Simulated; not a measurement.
# AlN (F-43m): V_Al-Bi_N, q = +1, part 2 of 2

How does the lattice of AlN (F-43m) respond to V_Al-Bi_N at charge +1, and which states lie at the filling edge? The model is a cell of 54 host atoms with 1 site emptied and Bi put on another atom's site.

Plane-wave PAW DFT, r2SCAN; relaxation and single points of a defect supercell at fixed charge in a uniform background.

So far: Set-up; Relaxing the atoms, r2SCAN.

### 3. Single point

Level of this step: plane-wave PAW DFT, r2SCAN; single point of a charged defect supercell on the structure relaxed with r2SCAN; PAW set soft_1.

Defect states can disperse in a cell of this size, so the energy is taken again at a 2×2×2 shifted mesh, on the relaxed structure. This run also reports how far each state near the gap is spread.

The sampling is now a 2×2×2 shifted mesh.

File qp1.point/input.yaml:

```yaml
crystal:
  checkpoint: "../qp1.relax.run"
  host: checkpoint
total_charge: 1
basis:
  ecutwfc: 500
  xc_grid: 2
hamiltonian:
  xc: r2scan
  pseudopotentials: { kind: paw, paw: { folder: soft_1 } }
kpoints:
  mp_grid: { grid: [2, 2, 2], shift: [0.5, 0.5, 0.5] }
scf:
  occupations: { method: fermi_dirac, width: 0.01 }
  max_iter: 80
output:
  forces: true
  eigenvalues: true
  charged_corrections:
    epsilon: 4.64
    static_epsilon: 8.51
    defect_position: [0.375, 0.541667, 0.708333]
  eigenstates: { localisation: true }
  populations: true
checkpoint:
  read: "../qp1.relax.run"
  write: "../qp1.point.run"
  compress: false
  write_wavefunctions: false
  write_every: 100000
```

On the command line:

```sh
$ dft run input.yaml --threads 4 --pin off --max-ram 7536MiB --backend cpu --events-out ev --progress --plain --runs-dir out
```

Numbers of over 12 decimals in the logs are rounded to 6 here.

Log:

```text
[...]
crystal.checkpoint: the structure is that of <dir>, a `relax` run, at its step 16: its result, under r2scan at a charge of 1 e; 53 atoms read, 0 with a starting moment; crystal.structure_sha256 for this input is
[...]
Crystal: 53 atoms, lattice volume = 563.102 Å³
Basis set: ecut = 500 eV, 14331 PW (Γ), exchange–correlation on 144×144×144 points (8 copies of the dense FFT grid, shifted against one another)
Bands: 164, of which v1, the nominal top of the filled ones, is band 111 counted from 1 (110 counted from 0)
Symmetry: 1 space group operations
[...]
k-points: 4 of 8 (time reversal used)
[...]
SCF iter   8: F=-36554.093299 eV  HF=-36554.093299 eV  |F-HF|=1.42e-9  |Δ(HF+E_count)|=   6.96e-8  Δρ=2.04e-6  dr2=2.52e-8  dr2_τ=1.97e-9  ethr=4.50e-11  ⟨swp⟩=12.0  Hψ=3645  notcnv=0
SCF 1 converged in 8 iterations: F = -36554.093299 eV  dr2 = 2.52e-8
[...]
SCF converged after 8 iterations
Free energy (F): -36554.093299 eV
[...]
Internal energy: -36554.093299 eV  (E = F + TS)
E sigma→0 (E₀):  -36554.093299 eV
Fermi energy:    9.976850 eV
[...]
--- Forces (eV/Å), atoms counted from 1 ---
  atom   1  Al     0.04630192     0.01759458     0.02560037
  atom   2  N     -0.03629072    -0.05458354    -0.05206828
  [... 5 atoms left out ...]
  atom   8  N     -0.01747687    -0.02112098    -0.03555773
  [... 9 atoms left out ...]
  atom  18  N     -0.11819809    -0.16913028     0.07862480
  [... 6 atoms left out ...]
  atom  25  Al    -0.25211729     0.01780923    -0.03411487
  [... 3 atoms left out ...]
  atom  29  Al    -0.07281580     0.14211066    -0.07554464
  atom  30  Bi     0.27336706    -0.08656835     0.25323164
  [... 3 atoms left out ...]
  atom  34  N      0.08166216    -0.16769019    -0.11975917
  atom  35  N     -0.24422416     0.00173904    -0.24182841
  [... 9 atoms left out ...]
  atom  45  N     -0.03469991    -0.02266924    -0.01676949
  atom  46  Al    -0.03115558     0.02025048    -0.25459645
  [... 5 atoms left out ...]
  atom  52  Al    -0.02586112     0.10764851     0.10048149
  [... 1 atom left out ...]
  max |Σ_I F_I| component: 3.23e-2 eV/Å
--- Charged-cell corrections in eV (Makov–Payne, q = +1.000 e, ε = 4.640 of the electrons, 8.510 with the ions) ---
[...]
E_corr1          = +0.542727  (monopole, q²α_M/2εL)
  F Makov-Payne    = n/a  (the rows are of the electrons' constant alone; dft place-levels tells what screens the charge)
[...]
--- Band table (eV) ---
[...]
[... further k-points left out ...]
--- Löwdin populations: 53 sites ---
  site symbol       q [e]
     0     Al      1.8744
     1      N      6.0435
  [... 5 atoms left out ...]
     7      N      6.0215
  [... 9 atoms left out ...]
    17      N      5.9848
  [... 6 atoms left out ...]
    24     Al      2.0827
  [... 3 atoms left out ...]
    28     Al      2.0020
    29     Bi     13.9958
  [... 3 atoms left out ...]
    33      N      5.9850
    34      N      5.9837
  [... 9 atoms left out ...]
    44      N      6.0215
    45     Al      2.0827
  [... 5 atoms left out ...]
    51     Al      1.8811
  [... 1 atom left out ...]
  spilling = 0.007859 (of n_electrons = 222.000000)
```

It took 45 s on 4 threads of Arm Neoverse V1, shared host; peak memory 2.5 GiB; 2.8 min of CPU time.

Under r2SCAN at a 2×2×2 shifted mesh the largest force component on this structure is 0.27 eV/Å, so it isn't at rest in these settings.

From eigenstates.tsv, first k-point; energies on the run's zero. The participation number counts the atoms that a state is spread over, of 53; bands count from 0.

```
spin  band  energy (eV)  occupation  participation  largest share on  share
both   105        6.706        2.00           26.8               N53   0.07
both   106        6.722        2.00           28.5               N35   0.09
both   107        6.783        2.00           19.5               N49   0.13
both   108        6.942        2.00           26.1               N37   0.06
both   109        6.996        2.00           23.9               N49   0.07
both   110        9.693        2.00           11.2              Bi30   0.23
both   111       10.552        0.00           10.8              Bi30   0.19
both   112       11.024        0.00            9.2              Bi30   0.25
both   113       12.043        0.00           41.1              Al29   0.05
both   114       12.153        0.00           42.3              Al29   0.06
both   115       12.241        0.00           43.7               Al9   0.05
```

Under r2SCAN at the first k-point of a 2×2×2 shifted mesh, the highest filled state is spread over 11 of 53 atoms, and the lowest empty one, 0.86 eV above it, is spread over 11 of 53 atoms.

Valence electrons by atom (Löwdin), nearest atoms first, with the excess over far atoms of the same element, which can also hold differences between inequivalent host sites (the log counts sites from 0):

```
atom  distance from the centre (Å)  electrons  excess
Bi30                          0.47     13.996       -
 N35                          2.40      5.984  -0.057
 N34                          2.53      5.985  -0.056
 N18                          2.54      5.985  -0.056
Al46                          2.54      2.083   0.207
Al25                          2.55      2.083   0.207
Al29                          2.65      2.002   0.127
 N45                          3.22      6.022  -0.019
```

From the caveats of place-levels on the r2SCAN run of this state at a 2×2×2 shifted mesh, each cut to its opening words:

- charge +1: it parts from the run at its places by a charge that spreads by about 1.8 Å along one vector (1.3 Å or more is wide), by its potential at epsilon 4.64, taken [...]
- charge +1: the host's ions (past the first shell or, of a walk that freed a part, those that it held) aren't shown at rest: they stand up to 0.092 Å off their sites, 1.54 [...]
- charge +1: its displacements don't fall off away from the defect: farther atoms stand 0.026 Å off the host's places

### 4. Summary of results

```json
{"charge": "+1", "total moment": "none, the run has no spin polarisation", "energy over the lowest state of this charge, uncorrected": "0.25 eV", "energy gained in the first finished relaxation of this state as set up": "21.69 eV, from the randomly displaced start", "largest displacement from the ideal sites": "1.36 Å", "atoms nearest to the centre": "Bi 0.47, N 2.40, N 2.53, N 2.54, Al 2.54, Al 2.55 Å", "correction by place-levels, image charge and alignment (r2SCAN)": "0.66 eV", "highest filled state at the first k-point": "spread over 11 of 53 atoms", "lowest empty state at the first k-point": "0.86 eV above it, spread over 11 of 53 atoms"}
```

What this shows: At charge +1 the cell relaxes by 21.69 eV from its start (a figure that depends in part on that start) in its first finished relaxation; after the last one (r2SCAN) atoms stand up to 1.36 Å from the ideal sites; at the first k-point the highest filled state is spread over 11 of 53 atoms and the lowest empty one lies 0.86 eV above it. place-levels (r2SCAN) holds charge +1 at 2 μB (lowest) and 0 μB (0.25 eV over the lowest), and puts (+1/0) at 3.00 eV above the valence top, with a gap of 3.92 eV. Another run of this charge, with another spin or start, lies 0.25 eV lower under r2SCAN at a 2×2×2 shifted mesh, so this is not the ground state. The energy fell by 21.686 eV from the randomly displaced start; against the sites as typed, Bi30 ends farthest off, by 1.36 Å, once the mean shift is taken out. Keep in mind: r2SCAN makes the gap too small and tends to spread out bound carriers; spin–orbit coupling, which can matter with heavy atoms, is left out; force components of up to 0.27 eV/Å remain in a run at the final settings.

[Logs are printed without paths, hosts, clocks, repeated set-up lines and the standing remarks that a program may print on its own settings, such as how far it seeks lower states.]

[Hosts, paths, dates, database ids (printed as entryN), source tags and the programs' standing remarks are cut or masked in the printed files.]

[A defect's name tells the site on which it was built; relaxed atoms can leave that site.]

[For some hosts the program warned that the k-mesh of the response run may be too coarse for force constants and the static dielectric constant; such warnings are not shown here.]
